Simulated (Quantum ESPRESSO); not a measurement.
# Bands by layer and vacuum level of monolayer T-CdBr2, part 4 of 4

Aim: the bands that angle-resolved photoemission would see on monolayer T-CdBr2, and the vacuum level. Spin–orbit coupling is left out of the bands unless a step names it.

Quantum ESPRESSO 7.5; DFT, PBEsol, plane waves, ultrasoft GBRV pseudopotentials, scalar-relativistic.

So far, gap on the k-mesh (eV): step 2 (the crystal that the slab is cut from) 2.72.

**6. Bands by layer**

The bands are solved at chosen points on the fixed potential, and their plane-wave coefficients give each state's share by layer.

Input file bands.in:

```
&control
  calculation = 'bands'
  prefix = 'pes'
  outdir = './tmp'
  pseudo_dir = './pp'
  verbosity = 'high'
/
&system
  ibrav = 0
  nat = 3
  ntyp = 2
  ecutwfc = 40.0
  ecutrho = 200.0
  occupations = 'smearing'
  nbnd = 21
  smearing = 'fd'
  degauss = 0.00147
/
&electrons
  conv_thr = 1.8e-08
  mixing_beta = 0.3
  electron_maxstep = 120
  mixing_mode = 'local-TF'
  diago_full_acc = .true.
/
ATOMIC_SPECIES
Br 79.9040 br_pbesol_v1.4.uspp.F.UPF
Cd 112.4140 cd_pbesol_v1.uspp.F.UPF
CELL_PARAMETERS angstrom
 3.949999880 0.000000000 0.000000000
 -1.974999940 3.420798650 0.000000000
 0.000000000 0.000000000 18.111665850
ATOMIC_POSITIONS crystal
Br 0.333333330 0.666666670 0.586076890
Cd 0.666666670 0.333333330 0.500000000
Br 0.000000000 0.000000000 0.413923110
K_POINTS crystal
48
 0.33333333 0.33333333 0.00000000 1
 0.31666667 0.31666667 0.00000000 1
 0.30000000 0.30000000 0.00000000 1
 0.28333333 0.28333333 0.00000000 1
 0.26666667 0.26666667 0.00000000 1
 0.25000000 0.25000000 0.00000000 1
 ! [... 40 more points ...]
 0.36666667 0.26666667 0.00000000 1
 0.35000000 0.30000000 0.00000000 1
```

Run with:

```
$ OMP_NUM_THREADS=1 mpirun -n 4 pw.x -nk 4 -in bands.in > bands.out
```

Log:

```text
[banner, memory and clock lines left out]
Program PWSCF v.7.5 starts

          URL

     Atomic positions and unit cell read from directory:
     ./tmp/pes.save/

     Message from routine setup:
     using ibrav=0 with symmetry is DISCOURAGED, use correct ibrav instead

     G-vector sticks info

     bravais-lattice index     =            0
     lattice parameter (alat)  =       7.4644  a.u.
     unit-cell volume          =    1651.5039 (a.u.)^3
     number of atoms/cell      =            3
     number of atomic types    =            2
     number of electrons       =        26.00
     number of Kohn-Sham states=           21
     kinetic-energy cutoff     =      40.0000  Ry
     charge density cutoff     =     200.0000  Ry
     Exchange-correlation= SLA  PW   PSX  PSC
                           (   1   4  10   8   0   0   0)

     celldm(1)=   7.464418  celldm(2)=   0.000000  celldm(3)=   0.000000
     celldm(4)=   0.000000  celldm(5)=   0.000000  celldm(6)=   0.000000

     crystal axes: (cart. coord. in units of alat)
               a(1) = (   1.000000   0.000000   0.000000 )
               a(2) = (  -0.500000   0.866025   0.000000 )
               a(3) = (   0.000000   0.000000   4.585232 )

     reciprocal axes: (cart. coord. in units 2 pi/alat)
               b(1) = (  1.000000  0.577351 -0.000000 )
               b(2) = (  0.000000  1.154701  0.000000 )
               b(3) = (  0.000000 -0.000000  0.218091 )

     PseudoPot. # 1 for Br read from file:
     ./pp/br_pbesol_v1.4.uspp.F.UPF
     Pseudo is Ultrasoft + core correction, Zval =  7.0
     Generated by new atomic code, or converted to UPF format
     Using radial grid of  879 points,  6 beta functions with:
                l(1) =   0
                l(2) =   0
                l(3) =   1
                l(4) =   1
                l(5) =   2
                l(6) =   2
     Q(r) pseudized with  8 coefficients,  rinner =    1.200   1.200   1.200
                                                       1.200   1.200

     PseudoPot. # 2 for Cd read from file:
     ./pp/cd_pbesol_v1.uspp.F.UPF
     Pseudo is Ultrasoft + core correction, Zval = 12.0
     Generated by new atomic code, or converted to UPF format
     Using radial grid of  889 points,  6 beta functions with:
                l(1) =   0
                l(2) =   0
                l(3) =   1
                l(4) =   1
                l(5) =   2
                l(6) =   2
     Q(r) pseudized with  6 coefficients,  rinner =    1.000   1.000   1.000
                                                       1.000   1.000

     atomic species   valence    mass     pseudopotential
     Br                7.00    79.90400     Br( 1.00)
     Cd               12.00   112.41400     Cd( 1.00)

     12 Sym. Ops., with inversion, found ( 6 have fractional translation)

                                    s                        frac. trans.

      isym =  1     identity

 cryst.   s( 1) = (     1          0          0      )
                  (     0          1          0      )
                  (     0          0          1      )

 cart.    s( 1) = (  1.0000000  0.0000000  0.0000000 )
                  (  0.0000000  1.0000000  0.0000000 )
                  (  0.0000000  0.0000000  1.0000000 )

      isym =  2     180 deg rotation - cart. axis [1,0,0]

 cryst.   s( 2) = (     1          0          0      )    f =( -0.3333333 )
                  (    -1         -1          0      )       (  0.3333333 )
                  (     0          0         -1      )       (  0.0000000 )

 cart.    s( 2) = (  1.0000000  0.0000000  0.0000000 )    f =( -0.5000000 )
                  (  0.0000000 -1.0000000  0.0000000 )       (  0.2886750 )
                  (  0.0000000  0.0000000 -1.0000000 )       (  0.0000000 )

      isym =  3     120 deg rotation - cryst. axis [0,0,1]

 cryst.   s( 3) = (     0          1          0      )
                  (    -1         -1          0      )
                  (     0          0          1      )

 cart.    s( 3) = ( -0.5000000 -0.8660258  0.0000000 )
                  (  0.8660250 -0.5000000  0.0000000 )
                  (  0.0000000  0.0000000  1.0000000 )

      isym =  4     120 deg rotation - cryst. axis [0,0,-1]

 cryst.   s( 4) = (    -1         -1          0      )
                  (     1          0          0      )
                  (     0          0          1      )

 cart.    s( 4) = ( -0.5000000  0.8660258  0.0000000 )
                  ( -0.8660250 -0.5000000  0.0000000 )
                  (  0.0000000  0.0000000  1.0000000 )

      isym =  5     180 deg rotation - cryst. axis [0,1,0]

 cryst.   s( 5) = (    -1         -1          0      )    f =( -0.3333333 )
                  (     0          1          0      )       (  0.3333333 )
                  (     0          0         -1      )       (  0.0000000 )

 cart.    s( 5) = ( -0.5000000 -0.8660258  0.0000000 )    f =( -0.5000000 )
                  ( -0.8660250  0.5000000  0.0000000 )       (  0.2886750 )
                  (  0.0000000  0.0000000 -1.0000000 )       (  0.0000000 )

      isym =  6     180 deg rotation - cryst. axis [1,1,0]

 cryst.   s( 6) = (     0          1          0      )    f =( -0.3333333 )
                  (     1          0          0      )       (  0.3333333 )
                  (     0          0         -1      )       (  0.0000000 )

 cart.    s( 6) = ( -0.5000000  0.8660258  0.0000000 )    f =( -0.5000000 )
                  (  0.8660250  0.5000000  0.0000000 )       (  0.2886750 )
                  (  0.0000000  0.0000000 -1.0000000 )       (  0.0000000 )

      isym =  7     inversion

 cryst.   s( 7) = (    -1          0          0      )    f =( -0.3333333 )
                  (     0         -1          0      )       (  0.3333333 )
                  (     0          0         -1      )       (  0.0000000 )

 cart.    s( 7) = ( -1.0000000  0.0000000  0.0000000 )    f =( -0.5000000 )
                  (  0.0000000 -1.0000000  0.0000000 )       (  0.2886750 )
                  (  0.0000000  0.0000000 -1.0000000 )       (  0.0000000 )

      isym =  8     inv. 180 deg rotation - cart. axis [1,0,0]

 cryst.   s( 8) = (    -1          0          0      )
                  (     1          1          0      )
                  (     0          0          1      )

 cart.    s( 8) = ( -1.0000000  0.0000000  0.0000000 )
                  (  0.0000000  1.0000000  0.0000000 )
                  (  0.0000000  0.0000000  1.0000000 )

      isym =  9     inv. 120 deg rotation - cryst. axis [0,0,1]

 cryst.   s( 9) = (     0         -1          0      )    f =( -0.3333333 )
                  (     1          1          0      )       (  0.3333333 )
[...]
k(   11) = (   0.1666667   0.2886753   0.0000000), wk =   0.0416667
        k(   12) = (   0.1500000   0.2598077   0.0000000), wk =   0.0416667
        k(   13) = (   0.1333333   0.2309402   0.0000000), wk =   0.0416667
        k(   14) = (   0.1166667   0.2020727   0.0000000), wk =   0.0416667
        k(   15) = (   0.1000000   0.1732052   0.0000000), wk =   0.0416667
        k(   16) = (   0.0833333   0.1443376   0.0000000), wk =   0.0416667
[...]
cryst. coord.
[...]
k(   41) = (   0.4666667   0.0666667   0.0000000), wk =   0.0416667
        k(   42) = (   0.4500000   0.1000000   0.0000000), wk =   0.0416667
        k(   43) = (   0.4333333   0.1333333   0.0000000), wk =   0.0416667
        k(   44) = (   0.4166667   0.1666667   0.0000000), wk =   0.0416667
        k(   45) = (   0.4000000   0.2000000   0.0000000), wk =   0.0416667
        k(   46) = (   0.3833333   0.2333333   0.0000000), wk =   0.0416667
        k(   47) = (   0.3666667   0.2666667   0.0000000), wk =   0.0416667
        k(   48) = (   0.3500000   0.3000000   0.0000000), wk =   0.0416667

     Dense  grid:    78791 G-vectors     FFT dimensions: (  36,  36, 160)

     Smooth grid:    56333 G-vectors     FFT dimensions: (  36,  36, 144)

     Dynamical RAM for                 wfc:       2.26 MB

     Dynamical RAM for     wfc (w. buffer):       2.26 MB

     Dynamical RAM for           str. fact:       2.40 MB

     Dynamical RAM for           local pot:       0.00 MB

     Dynamical RAM for          nlocal pot:       5.81 MB

     Dynamical RAM for                qrad:       2.27 MB

     Dynamical RAM for          rho,v,vnew:       8.35 MB

     Dynamical RAM for           G-vectors:       4.94 MB

     Dynamical RAM for          h,s,v(r/c):       0.08 MB

     Dynamical RAM for          <psi|beta>:       0.02 MB

     Dynamical RAM for                 psi:       4.52 MB

     Dynamical RAM for                hpsi:       4.52 MB

     Dynamical RAM for                spsi:       4.52 MB

     Dynamical RAM for      wfcinit/wfcrot:       4.53 MB

     Dynamical RAM for           addusdens:      57.41 MB

     The potential is recalculated from file :
     ./tmp/pes.save/charge-density

     negative rho (up, down):  2.122E-02 0.000E+00
     Starting wfcs are   17 randomized atomic wfcs +    4 random wfcs

     Band Structure Calculation
     Davidson diagonalization with overlap

     Computing kpt #:     1  of    12 on this pool

     Computing kpt #:     2  of    12 on this pool

     Computing kpt #:     3  of    12 on this pool

     Computing kpt #:     4  of    12 on this pool

     Computing kpt #:     5  of    12 on this pool

     Computing kpt #:     6  of    12 on this pool
     c_bands:  1 eigenvalues not converged

     Computing kpt #:     7  of    12 on this pool

     Computing kpt #:     8  of    12 on this pool

     Computing kpt #:     9  of    12 on this pool

     Computing kpt #:    10  of    12 on this pool

     Computing kpt #:    11  of    12 on this pool

     Computing kpt #:    12  of    12 on this pool

     ethr =  6.92E-11,  avg # of iterations = 88.9

     End of band structure calculation

          k = 0.3333 0.5774 0.0000 (  7008 PWs)   bands (ev):

   -16.6798 -16.6798 -10.1404 -10.1404 -10.0155 -10.0155  -9.9827  -6.9878
    -5.7427  -5.7427  -5.4381  -3.9110  -3.9110   1.0201   3.9847   3.9847
     5.7023   5.8959   6.3085   6.3085   6.4636

          k = 0.3167 0.5485 0.0000 (  7012 PWs)   bands (ev):

   -16.6849 -16.6774 -10.1570 -10.1288 -10.0216 -10.0120  -9.9776  -6.9892
    -5.7624  -5.7442  -5.3906  -3.9551  -3.8656   1.0149   3.9668   3.9892
     5.6590   5.8667   6.2801   6.2809   6.5106

          k = 0.3000 0.5196 0.0000 (  7012 PWs)   bands (ev):

   -16.6950 -16.6761 -10.1762 -10.1230 -10.0240 -10.0150  -9.9670  -6.9917
    -5.8135  -5.7180  -5.2862  -3.9988  -3.8195   1.0040   3.9538   3.9637
     5.5565   5.7859   6.2136   6.2439   6.5374

          k = 0.2833 0.4907 0.0000 (  7002 PWs)   bands (ev):

   -16.7106 -16.6759 -10.1955 -10.1225 -10.0245 -10.0204  -9.9571  -6.9917
    -5.8547  -5.6691  -5.1626  -4.0385  -3.7773   0.9932   3.9215   3.9355
     5.4328   5.6533   6.1465   6.1819   6.4659

          k = 0.2667 0.4619 0.0000 (  7032 PWs)   bands (ev):

   -16.7317 -16.6770 -10.2134 -10.1257 -10.0270 -10.0254  -9.9505  -6.9863
    -5.8710  -5.6036  -5.0330  -4.0699  -3.7427   0.9865   3.8739   3.9031
     5.3082   5.4816   6.0718   6.0821   6.2935

          k = 0.2500 0.4330 0.0000 (  7034 PWs)   bands (ev):

   -16.7585 -16.6795 -10.2290 -10.1313 -10.0346 -10.0284  -9.9479  -6.9734
    -5.8566  -5.5277  -4.9030  -4.0888  -3.7182   0.9858   3.8288   3.8493
     5.1870   5.2951   5.9232   5.9740   6.0742

          k = 0.2333 0.4041 0.0000 (  7027 PWs)   bands (ev):

   -16.7905 -16.6833 -10.2421 -10.1390 -10.0429 -10.0339  -9.9497  -6.9519
    -5.8094  -5.4464  -4.7760  -4.0909  -3.7055   0.9912   3.7709   3.7897
     5.0607   5.1090   5.7606   5.8186   5.8604

          k = 0.2167 0.3753 0.0000 (  7035 PWs)   bands (ev):

   -16.8270 -16.6884 -10.2529 -10.1492 -10.0520 -10.0407  -9.9555  -6.9223
    -5.7292  -5.3635  -4.6546  -4.0735  -3.7048   1.0010   3.6699   3.7553
     4.9123   4.9269   5.5938   5.6634   5.7016

          k = 0.2000 0.3464 0.0000 (  7045 PWs)   bands (ev):

[...]
4.7315   4.7469   5.4275   5.5311   5.6306

          k = 0.1833 0.3175 0.0000 (  7059 PWs)   bands (ev):

[...]
4.5272   4.5688   5.2852   5.4216   5.6337

          k = 0.1667 0.2887 0.0000 (  7055 PWs)   bands (ev):

[...]
4.3206   4.3958   5.1781   5.3245   5.6930

          k = 0.1500 0.2598 0.0000 (  7087 PWs)   bands (ev):

[...]
4.1328   4.2339   5.1083   5.2300   5.7908

          k = 0.1333 0.2309 0.0000 (  7097 PWs)   bands (ev):

[...]
3.9758   4.0906   5.0692   5.1334   5.8889

          k = 0.1167 0.2021 0.0000 (  7097 PWs)   bands (ev):

[...]
3.8476   3.9766   5.0358   5.0452   5.8502

          k = 0.1000 0.1732 0.0000 (  7115 PWs)   bands (ev):

[...]
3.7406   3.9101   4.9413   5.0163   5.7139

          k = 0.0833 0.1443 0.0000 (  7099 PWs)   bands (ev):

[...]
3.6501   3.9159   4.8550   4.9666   5.5977

[...]
k = 0.4667 0.3464 0.0000 (  7032 PWs)   bands (ev):

[...]
4.6754   5.1001   6.1525   6.1950   6.5102

          k = 0.4500 0.3753 0.0000 (  7008 PWs)   bands (ev):

[...]
4.7447   4.9868   6.1765   6.2247   6.6209

          k = 0.4333 0.4041 0.0000 (  7022 PWs)   bands (ev):

[...]
4.8444   5.0055   6.2013   6.2525   6.6443

          k = 0.4167 0.4330 0.0000 (  7014 PWs)   bands (ev):

[...]
4.9765   5.1416   6.2183   6.2743   6.6731

          k = 0.4000 0.4619 0.0000 (  7012 PWs)   bands (ev):

   -16.6953 -16.6939 -10.2157 -10.1543 -10.0462  -9.9654  -9.9376  -7.0227
    -6.0779  -5.4439  -5.0974  -3.9546  -3.7795   0.8516   3.5122   4.2793
     5.1400   5.3297   6.2227   6.2861   6.7077

          k = 0.3833 0.4907 0.0000 (  7032 PWs)   bands (ev):

   -16.6910 -16.6870 -10.1961 -10.1378 -10.0430  -9.9797  -9.9535  -7.0084
    -5.9852  -5.5564  -5.1907  -3.9792  -3.8024   0.9313   3.6987   4.1608
     5.3265   5.5372   6.2199   6.2876   6.7193

          k = 0.3667 0.5196 0.0000 (  7032 PWs)   bands (ev):

   -16.6868 -16.6817 -10.1760 -10.1285 -10.0365  -9.9936  -9.9677  -6.9970
    -5.8875  -5.6472  -5.2961  -3.9753  -3.8328   0.9846   3.8433   4.0740
     5.5119   5.7285   6.2272   6.2868   6.6566

          k = 0.3500 0.5485 0.0000 (  7022 PWs)   bands (ev):

   -16.6830 -16.6790 -10.1568 -10.1297 -10.0261 -10.0059  -9.9783  -6.9899
    -5.7959  -5.7104  -5.3926  -3.9499  -3.8695   1.0124   3.9385   4.0174
     5.6520   5.8567   6.2660   6.2974   6.5359

     XML data file, pseudopotentials, collected wavefunctions

                                        0.00s GPU  (    1171 calls)
```

Run time: 2.5 min. Hardware: 4 MPI ranks of Intel Xeon at 2.50GHz (Skylake/Cascade Lake), shared host; 9.8 min of CPU time.

A(k,E), total over k along the path and E. Zero: valence-band maximum.

Ten even steps from '0' (0.03 eV⁻¹) to '9' (4.06 eV⁻¹), each cell a mean:
```
333333332000000012321000012333
000000001220001320012333321000
000000000013332000000000000000
000000000000000000000000000000
000000000000000000000000000000
000000000000000000000000000000
000000000000000000000000000000
000000000000000000000000000000
000000001123332111111111000000
333344566678887644455666665443
444445556898789997432211122344
011333346421111345665544321100
334334641000000013322333455433
876543100000000000232100011468
112110000000000000012333333321
222222333333333333322222211112
222211000000000000012233332222
000000000000000000000000000000
000000000000000000000000000000
000000000000000000000000000000
000000000000000000000000000000
777766544444444444566777778877
```
Columns: k along the path (Å⁻¹) from 0 to 2.51; rows upwards: E (eV) from -6.51 to 4.55.

A(k,E), top over k along the path and E. Zero: valence-band maximum.

Ten even steps from '0' (0.01 eV⁻¹) to '9' (1.36 eV⁻¹), each cell a mean:
```
222222221000000011110000001222
000000001210001210001222211000
000000000012221000000000000000
000000000000000000000000000000
000000000000000000000000000000
000000000000000000000000000000
000000000000000000000000000000
000000000000000000000000000000
000000001123432211111111100000
333334567789998644455666665433
444445556898789997432111123334
001333246421111345665444321100
333334541000000013222333455433
765543100000000000131000011367
111110000000000000002322233221
111112222222222222221111111111
111110000000000000001122222111
000000000000000000000000000000
000000000000000000000000000000
000000000000000000000000000000
000000000000000000000000000000
000000000000000000000000000000
```
Columns: k along the path (Å⁻¹) from 0 to 2.51; rows upwards: E (eV) from -6.51 to 4.55.

A(k,E), middle over k along the path and E. Zero: valence-band maximum.

Ten even steps from '0' (0.01 eV⁻¹) to '9' (2.12 eV⁻¹), each cell a mean:
```
111111110000000001110000001111
000000000100000100001111110000
000000000001110000000000000000
000000000000000000000000000000
000000000000000000000000000000
000000000000000000000000000000
000000000000000000000000000000
000000000000000000000000000000
000000000000000000000000000000
000000000000000000000000000000
000000000110001110000000000000
000000000000000000000000000000
000001100000000000000000011000
111110000000000000000000000011
000000000000000000000000000000
000001111111111111110000000000
000000000000000000000111111110
000000000000000000000000000000
000000000000000000000000000000
000000000000000000000000000000
111110000000000000000111111111
999987655555555555678999999999
```
Columns: k along the path (Å⁻¹) from 0 to 2.51; rows upwards: E (eV) from -6.51 to 4.55.

Peaks of A(k,E) at the labelled points: for each region the eleven nearest the zero at most, each over 6 % of that point's highest, and the highest may be left out; weight and spread sum the levels within three half widths or 0.3 eV, so near peaks share levels. Peaks of the spectral function, the first 40 of 47 rows:

```tsv
point	weight on	E (eV)	A (1/eV)	weight near the peak	rms spread of levels (eV)
K	total	-3.56	2.238	1	0
K	total	-2.32	4.722	3	0.144
K	total	-2.04	3.087	3	0.144
K	total	-0.48	4.301	2	0
K	total	4.44	2.128	1	0
K	top	-3.56	0.535	0.239	0
K	top	-2.3	1.382	0.936	0.148
K	top	-2.04	1.039	0.936	0.148
K	top	-0.48	1.377	0.641	0
K	top	4.44	0.504	0.237	0
K	middle	-3.56	0.451	0.2	0
K	middle	-2.32	0.671	0.324	0.073
K	middle	-0.48	0.368	0.169	0
K	middle	4.44	0.594	0.279	0
Γ	total	-3.2	2.167	1	0
Γ	total	-0.84	2.89	3	0.175
Γ	total	-0.48	4.942	3	0.175
Γ	total	0	4.695	2	0
Γ	total	3.32	2.163	1	0
Γ	top	-3.2	0.512	0.236	0
Γ	top	-0.82	0.897	1.015	0.168
Γ	top	-0.48	1.768	1.015	0.168
Γ	top	0	1.735	0.744	0
Γ	top	3.32	0.498	0.229	0
Γ	middle	-3.2	0.476	0.22	0
Γ	middle	-0.84	0.209	0.149	0.184
Γ	middle	-0.48	0.185	0.149	0.184
Γ	middle	0	0.217	0.092	0
Γ	middle	3.32	0.397	0.186	0
M	total	-6.5	5.704	4	0.139
M	total	-3.66	2.261	1	0
M	total	-2.94	2.284	1	0
M	total	-1.48	4.134	2	0.034
M	total	-0.28	3.148	2	0.094
M	total	-0.2	3.141	2	0.094
M	total	3.76	2.136	1	0
M	top	-3.66	0.557	0.245	0
M	top	-2.94	0.69	0.306	0
M	top	-1.48	1.283	0.621	0.034
M	top	-0.18	1.1	0.674	0.093
```

States with weight above 0.08 nearest the zero at K of the zone, within the window kept, -6.8 to 4.5 eV (levels that the program groups as degenerate share a row):

```tsv
E (eV)	weight, total	weight, top	weight, middle
-6.71	2.00	0.08	1.00
-6.58	2.00	0.05	1.67
-6.55	1.00	0.03	0.45
-3.56	1.00	0.24	0.20
-2.31	2.00	0.57	0.30
-2.01	1.00	0.36	0.02
-0.48	2.00	0.64	0.17
4.45	1.00	0.24	0.28
```

States with weight above 0.08 nearest the zero at Γ of the zone, within the window kept, -6.8 to 4.5 eV (levels that the program groups as degenerate share a row):

```tsv
E (eV)	weight, total	weight, top	weight, middle
-6.77	1.00	0.04	0.52
-6.59	2.00	0.02	1.31
-3.19	1.00	0.24	0.22
-0.85	1.00	0.29	0.08
-0.48	2.00	0.72	0.07
0.00	2.00	0.74	0.09
3.32	1.00	0.23	0.19
```

States with weight above 0.08 nearest the zero at M of the zone, within the window kept, -6.8 to 4.5 eV (levels that the program groups as degenerate share a row):

```tsv
E (eV)	weight, total	weight, top	weight, middle
-6.62	1.00	0.06	0.44
-6.48	1.00	0.00	0.84
-6.45	1.00	0.04	0.58
-3.65	1.00	0.24	0.20
-2.93	1.00	0.31	0.11
-1.51	1.00	0.30	0.13
-1.45	1.00	0.32	0.08
-0.33	1.00	0.29	0.10
-0.15	1.00	0.39	0.03
3.77	1.00	0.23	0.27
```

**7. Outcome**

| Property | Result |
| --- | --- |
| ionisation potential | 7.15 eV |
| electron affinity (Kohn–Sham) | 3.83 eV |

What this shows: The valence top of monolayer T-CdBr2 lies 7.15 eV below the vacuum and the lowest empty level 3.83 eV. The gap on the path is direct at Γ. The scalar-relativistic gap is 0.60 eV wider than in the crystal as given, the usual direction, since the bands that disperse along the stacking narrow in few sheets; relaxation of the sheet may add to it. The in-plane lattice is the parent's, not this functional's own, and band edges are sensitive to such strain. Spin–orbit coupling is left out, which matters for the heavy atoms here. The affinity uses the Kohn–Sham gap, which is too small, so the true affinity is lower and the true ionisation potential usually higher.

[Logs are printed without paths, hosts, clocks, repeated set-up lines and the standing remarks that a program may print on its own settings, such as how far it seeks lower states.]

[Hosts, paths, dates, database ids (printed as entryN), source tags and the programs' standing remarks are cut or masked in the printed files.]

[Maps of the electrostatic potential energy from the unnamed code leave out the sawtooth potential of an applied field or a dipole correction, so their vacuum need not be flat; work functions include it.]
